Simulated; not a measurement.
# Moving the knobs of a GW run on BaS (Fm-3m)

A base run on BaS (Fm-3m), then changed inputs.

Method: G0W0 on PBE, plane waves, PAW; PAW set soft_1.

## (1) The structure

Symmetry: Fm-3m, No. 225, cubic system. Conventional cell: a = 6.388 Å, b = 6.388 Å, c = 6.388 Å, α = 90.00°, β = 90.00°, γ = 90.00°. Ba has 6 S at 3.19 Å nearest. Nearest to S lie 6 Ba at 3.19 Å. Farther neighbours and most contacts between anions are not listed.

The cell and positions come from the Crystallography Open Database and are kept as given unless a step says otherwise. Spin-orbit coupling is left out unless a step names it.

## (2) The base run: 4×4×4 mesh, 68 empty bands, screening to 60 eV, PAW set soft_1 files

G0W0 replaces the xc potential by the self-energy, built once from these orbitals. Only a window of levels is corrected, while the sums run over the empty bands that the input names. This step takes PAW set soft_1 files.

Input file input.yaml:

```yaml
crystal:
  lattice:
    - [0.0, 3.19375, 3.19375]
    - [3.19375, 0.0, 3.19375]
    - [3.19375, 3.19375, 0.0]
  atoms:
    - { symbol: Ba, position: [0.0, 0.0, 0.0] }
    - { symbol: S, position: [0.5, 0.5, 0.5] }
kpoints:
  mp_grid: { grid: [4, 4, 4] }
hamiltonian:
  xc: pbe
  pseudopotentials: { kind: paw, paw: { folder: soft_1 } }
scf:
  occupations: { method: fixed }
gw:
  n_empty_bands: 68
  ecut_chi: 60
  qp_bands: [v2, c2]
  qp_kpoints: band_edges
  screening: { model: contour_deformation }
```

On the command line:

```
$ dft run input.yaml --threads 24 --pin off --max-ram 82944MiB --backend cuda --events-out ev --progress --plain --runs-dir out --devices 1 --max-vram 78GiB
```

Numbers of over 12 decimals in the logs are rounded to 6 here.

Log:

```text
GPUs: using 1 of 1 available (devices: 1).
Engine: dft, aarch64-unknown-linux-gnu
Pseudopotentials: kind: paw
Pseudopotential: Ba, paw, valence charge 10, recommended cutoff 420 eV (normal), soft_1/Ba.paw
Pseudopotential: S, paw, valence charge 6, recommended cutoff 420 eV (normal), soft_1/S.paw
Functional definition: PBE
  parameter kappa = 0.804
  parameter beta = 0.066725
  exchange = pbe_x(kappa = kappa, mu = beta*pi^2/3)
  correlation = pbe_c(beta = beta)
device memory: the entry about to start is reckoned to put 2.0 GiB on a device that reports 182.5 GiB free (of which the cap on the GPU budget leaves the run 78.0 GiB)
GPU FFT provider: cuFFT
GPU libraries: cuBLAS 13.8.1, cuFFT 12.4.0, cuSOLVER 12.3.2
GPU matrix products: emulated (plane waves: as basis.precision tells), large ones in fixed point in workspaces of 1.00 GiB
Crystal: 2 atoms, lattice volume = 65.153 Å³
Basis set: ecut = 420 eV, 1243 PW (Γ)
Bands: 12, of which v1, the nominal top of the filled ones, is band 8 counted from 1 (7 counted from 0)
Symmetry: 48 space group operations
Space group: Fm-3m (ITA 225), of the structure as read, at distance tolerance 4.0e-5 Å
k-points: 8 of 64
Non-local potential: Ba, projectors of the file, l = 0: 3, l = 1: 2, l = 2: 2, l = 3: 2
Non-local potential: S, projectors of the file, l = 0: 2, l = 1: 2, l = 2: 1
PAW form: soft (Blöchl's): semilocal exchange-correlation on the pseudo side does not see the compensation charge
PAW one-centre angular grid: Ba, 194 points (default); XC on 64 Gauss nodes
PAW one-centre angular grid: S, 110 points (default); XC on 64 Gauss nodes
Initial density: superposition of atomic densities (chi_scale 0.1, normalization cell, long waves kept (reshape's long-wave potential 0.00 eV rms))
Initial wavefunctions: pseudopotential atomic-orbital guess
GPU buffer pool allocated for 32768 grid points (all kernels)
GPU transforms: local potential and band sums: pruned to the plane-wave sphere, on 30×32×32
Functional: x = pbe(κ = 0.804, μ = 0.219515), c = pbe(β = 0.066725)
SCF iter   1: F=—  HF=-6856.108006 eV  |F-HF|=—  |Δ(HF+E_count)|=         —  Δρ=2.16e-2  dr2=4.94e-1  ethr=3.10e-3  ⟨swp⟩=5.5  Hψ=562  notcnv=0  defer=10
preconditioner: auto → none  [insulator: Δε(μ)=1.834 eV  Ē_g=11.949 eV  n_scr=14 (ndim 8)  ℏωp=17.2 eV  f_vac=0.000  ε∞_Penn≈3.1]
SCF iter   2: F=—  HF=-6856.002730 eV  |F-HF|=—  |Δ(HF+E_count)|=   1.05e-1  Δρ=8.94e-3  dr2=9.05e-2  ethr=3.08e-3  ⟨swp⟩=3.9  Hψ=253  notcnv=0  defer=13
SCF iter   3: F=—  HF=-6856.012124 eV  |F-HF|=—  |Δ(HF+E_count)|=   9.39e-3  Δρ=4.85e-3  dr2=1.70e-2  ethr=5.66e-4  ⟨swp⟩=2.0  Hψ=140  notcnv=0  defer=12
SCF iter   4: F=—  HF=-6856.016046 eV  |F-HF|=—  |Δ(HF+E_count)|=   3.92e-3  Δρ=9.22e-4  dr2=9.00e-4  ethr=1.06e-4  ⟨swp⟩=2.4  Hψ=143  notcnv=0  defer=12
[...]
E_nonlocal   = 127.501678
  E_hartree    = 126.813224
  E_xc         = -288.117870
  E_vxc        = -212.088604  (∫ρ·V_xc dr)
  E_paw        = -5803.861720  (= ΣΔE_a)
  E_vpaw       = -51.606486  (= ΣTr[D̂ρ^β])
  E_aug_tail   = -0.000002  (compensation charges beyond the density's cutoff)
  E_ewald      = -850.237565
  E_smearing   = -0.000000  (= −TS)
  E_closure    = -0.000000  (closes the sum)
  Σ components = -6856.016641   (vs F -6856.016641, Δ=0.00e0)
--- Band table (eV; the first three rows and the last of 8) ---
  k-point 0: bands = [... 4 lower, -4.4796, 5.8086, 5.8086, 5.8086, 9.4954, 9.7703, 9.7703, 9.7703]
  k-point 1: bands = [... 4 lower, -3.6884, 4.7127, 5.2296, 5.2296, 9.9301, 10.6110, 10.6110, 11.2753]
  k-point 2: bands = [... 4 lower, -3.2288, 3.9527, 4.7957, 4.7957, 11.3587, 11.4422, 12.2154, 12.2154]
  k-point 7: bands = [... 4 lower, -3.8362, 4.7503, 5.3850, 5.3850, 10.1022, 10.1022, 12.1710, 12.7256]
--- G₀W₀: contour deformation, 6 samples at zero and on the imaginary axis and 2 off it, 64 q-points, 68 empty bands' worth ---
  eigenvalues of the whole cell's RPA ε∞ on this k-mesh (on a slab, of 1 + 4πα/V) = 4.6607, 4.6607, 4.6607; static W/v taken at q = 0 is 0.214560
  bands read: the sum over 76 bands ends inside a degenerate multiplet in 3 slots, whose members it reads at an even weight; the widest, k=0: bands 76 to 77 (counted from 1) at 1/2 each
  gw.qp_kpoints: band_edges: 6 of 8 stored k-points solved, in 1 pass; an edge of the gap read off the rows below is read off those points alone
    valence top: of the k-points left out ik 1 came nearest to being solved in a further pass, in band 8 (counted from 1, as in the quasiparticle table): it holds the edge there only if its correction is more favourable than any solved in that band by at least 0.579 eV; those differ by 0.115 eV
    conduction bottom: of the k-points left out ik 4 came nearest to being solved in a further pass, in band 9 (counted from 1, as in the quasiparticle table): it holds the edge there only if its correction is more favourable than any solved in that band by at least 1.213 eV; those differ by 0.322 eV
    ik  band        ε_KS         Σx   Σc(E_QP)       V_xc       Z   E_QP_lin       E_QP  E_QP is
     0     7      5.8086   -17.6004     2.4670   -14.5689  0.7571     5.2383     5.2441  root
     0     8      5.8086   -17.6004     2.4670   -14.5689  0.7571     5.2383     5.2441  root
     0     9      9.4954    -5.5856    -3.6243    -9.6112  0.8076     9.8992     9.8967  root
     0    10      9.7703    -5.4150    -3.8085    -9.9499  0.7999    10.5064    10.4967  root
     2     7      4.7957   -16.7367     2.7055   -13.3514  0.7442     4.1049     4.1160  root
     2     8      4.7957   -16.7367     2.7055   -13.3514  0.7442     4.1049     4.1160  root
     2     9     11.3587    -4.9556    -3.8992    -9.4392  0.7874    11.9491    11.9431  root
     2    10     11.4422    -6.9739    -4.1542   -11.9418  0.7652    12.2764    12.2559  root
[...]
7     7      5.3850   -17.2865     2.5296   -14.0996  0.7581     4.7190     4.7277  root
     7     8      5.3850   -17.2865     2.5296   -14.0996  0.7581     4.7190     4.7277  root
     7     9     10.1022    -5.7881    -3.8212   -10.3166  0.7897    10.8174    10.8095  root
     7    10     10.1022    -5.7881    -3.8212   -10.3166  0.7897    10.8174    10.8095  root
[key lines of the parts left out:]
SCF converged after 7 iterations
Free energy (F): -6856.016641 eV
Fermi energy:    5.808615 eV
```

It took 1.6 s on 1 × NVIDIA GB200 (shared by 2 runs) with 24 threads of Arm Neoverse V2, shared host; peak memory 1.2 GiB.

The column dr2 measures how far the density is from self-consistency, as an energy; F and HF (Harris–Foulkes) agree once it is small.

Numbers from this step:

- bands summed: 76
- RPA ε∞ on this mesh (eigenvalues): 4.661, 4.661, 4.661
- plane waves in the screening matrix: 65
- q-points in the mesh: 64
- G0W0 gap on the mesh: 3.233 eV
- k of the valence top: 0, 0, 0
- k of the conduction bottom: 0, -0.5, -0.5
- starting gap on the mesh: 2.202 eV
- Z at the valence top: 0.7571
- Z at the conduction bottom: 0.8096
- least direct G0W0 gap on the computed points: 3.368 eV

The gap on the mesh goes from 2.20 eV to 3.23 eV, a correction of +1.03 eV. Between the two edge states, bare exchange in place of the xc potential would open the gap by 6.91 eV, and correlation takes back 5.88 eV.

## (3) Variant: guard bands

Edit input.yaml of step 2 so:

```diff
@@ -16,4 +16,4 @@
 gw:
-  n_empty_bands: 68
-  ecut_chi: 60
+  n_empty_bands: 105
+  ecut_chi: 80
   qp_bands: [v2, c2]
@@ -21 +21,2 @@
   screening: { model: contour_deformation }
+  n_guard_bands: 0
```

Log:

```text
GPUs: using 1 of 1 available (devices: 1).
[...]
GPU FFT provider: cuFFT
GPU libraries: cuBLAS 13.8.1, cuFFT 12.4.0, cuSOLVER 12.3.2
[...]
Crystal: 2 atoms, lattice volume = 65.153 Å³
Basis set: ecut = 420 eV, 1243 PW (Γ)
Bands: 12, of which v1, the nominal top of the filled ones, is band 8 counted from 1 (7 counted from 0)
[... 1 set-up line as in the run before ...]
[...]
k-points: 8 of 64
[...]
GPU buffer pool allocated for 32768 grid points (all kernels)
[...]
SCF iter   1: F=—  HF=-6856.108006 eV  |F-HF|=—  |Δ(HF+E_count)|=         —  Δρ=2.16e-2  dr2=4.94e-1  ethr=3.10e-3  ⟨swp⟩=5.5  Hψ=562  notcnv=0  defer=10
[...]
SCF iter   7: F=-6856.016641 eV  HF=-6856.016641 eV  |F-HF|=1.12e-9  |Δ(HF+E_count)|=   2.56e-7  Δρ=1.85e-6  dr2=2.37e-9  ethr=6.25e-10  ⟨swp⟩=6.6  Hψ=635  notcnv=0
SCF 1 converged in 7 iterations: F = -6856.016641 eV  dr2 = 2.37e-9
[...]
NSCF: frozen V_eff on 8 k-points
[...]
G₀W₀ screening: q 1/8
[... further progress lines ...]
[...]
SCF converged after 7 iterations
Free energy (F): -6856.016641 eV
[...]
Internal energy: -6856.016641 eV  (E = F + TS)
E sigma→0 (E₀):  -6856.016641 eV
Fermi energy:    5.808615 eV
[...]
--- Band table (eV; the first three rows and the last of 8) ---
  k-point 0: bands = [... 4 lower, -4.4796, 5.8086, 5.8086, 5.8086, 9.4954, 9.7703, 9.7703, 9.7703]
  k-point 1: bands = [... 4 lower, -3.6884, 4.7127, 5.2296, 5.2296, 9.9301, 10.6110, 10.6110, 11.2753]
  k-point 2: bands = [... 4 lower, -3.2288, 3.9527, 4.7957, 4.7957, 11.3587, 11.4422, 12.2154, 12.2154]
  k-point 7: bands = [... 4 lower, -3.8362, 4.7503, 5.3850, 5.3850, 10.1022, 10.1022, 12.1710, 12.7256]
[...]
0     7      5.8086   -17.6004     2.3208   -14.5689  0.7540     5.0884     5.0980  root
     0     8      5.8086   -17.6004     2.3208   -14.5689  0.7540     5.0884     5.0980  root
     0     9      9.4954    -5.5856    -3.6887    -9.6112  0.8066     9.8341     9.8324  root
     0    10      9.7703    -5.4150    -3.9111    -9.9499  0.7988    10.4011    10.3941  root
     2     7      4.7957   -16.7367     2.5790   -13.3514  0.7417     3.9734     3.9894  root
     2     8      4.7957   -16.7367     2.5790   -13.3514  0.7417     3.9734     3.9894  root
     2     9     11.3587    -4.9556    -3.9798    -9.4392  0.7865    11.8663    11.8625  root
     2    10     11.4422    -6.9739    -4.2770   -11.9418  0.7635    12.1468    12.1330  root
[...]
7     7      5.3850   -17.2865     2.3967   -14.0996  0.7553     4.5818     4.5948  root
     7     8      5.3850   -17.2865     2.3967   -14.0996  0.7553     4.5818     4.5948  root
     7     9     10.1022    -5.7881    -3.9259   -10.3166  0.7884    10.7098    10.7047  root
     7    10     10.1022    -5.7881    -3.9259   -10.3166  0.7884    10.7098    10.7047  root
```

Wall time 1.9 s (1 × NVIDIA GB200 (shared by 2 runs) with 24 threads); peak memory 1.1 GiB; 4.5 s of CPU time.

The G0W0 gap on the mesh is 3.298 eV.

Against the base:

```csv
setting,base,variant
empty bands,68,105
screening cutoff (eV),60,80
n guard bands,-,0
```

```csv
quantity,variant,base
starting gap on the mesh,2.202,2.202
G0W0 gap on the mesh,3.298,3.233
least direct G0W0 gap on the computed points,3.430,3.368
Z at the valence top,0.754,0.757
Z at the conduction bottom,0.809,0.810
```

## (4) What came out

```
base        : 3.23 eV, 1.6 s
guard bands : 3.30 eV, 1.9 s
```

What this shows: Guard bands: the gap moves by +0.06 eV. The variant differs from the base in empty bands, screening cutoff and n guard bands together, so the change can't be laid to one of them. All runs here use a coarse mesh and modest cutoffs; they test settings and are not final values. The many-body steps are scalar-relativistic: spin-orbit coupling is not in them.

[Paths, hosts, dates, memory and timing lines, banners, echoed tables and standing remarks are left out of the program output.]

[Logs are printed without paths, hosts, clocks, repeated set-up lines and the standing remarks that a program may print on its own settings, such as how far it seeks lower states.]

[Runs of the session that timed out or met a known fault of the program may be left out.]

[Cells called generated may have been cut or substituted from an entry of the Crystallography Open Database or the Materials Project.]

[Hosts, paths, dates, database ids (printed as entryN), source tags and the programs' standing remarks are cut or masked in the printed files.]
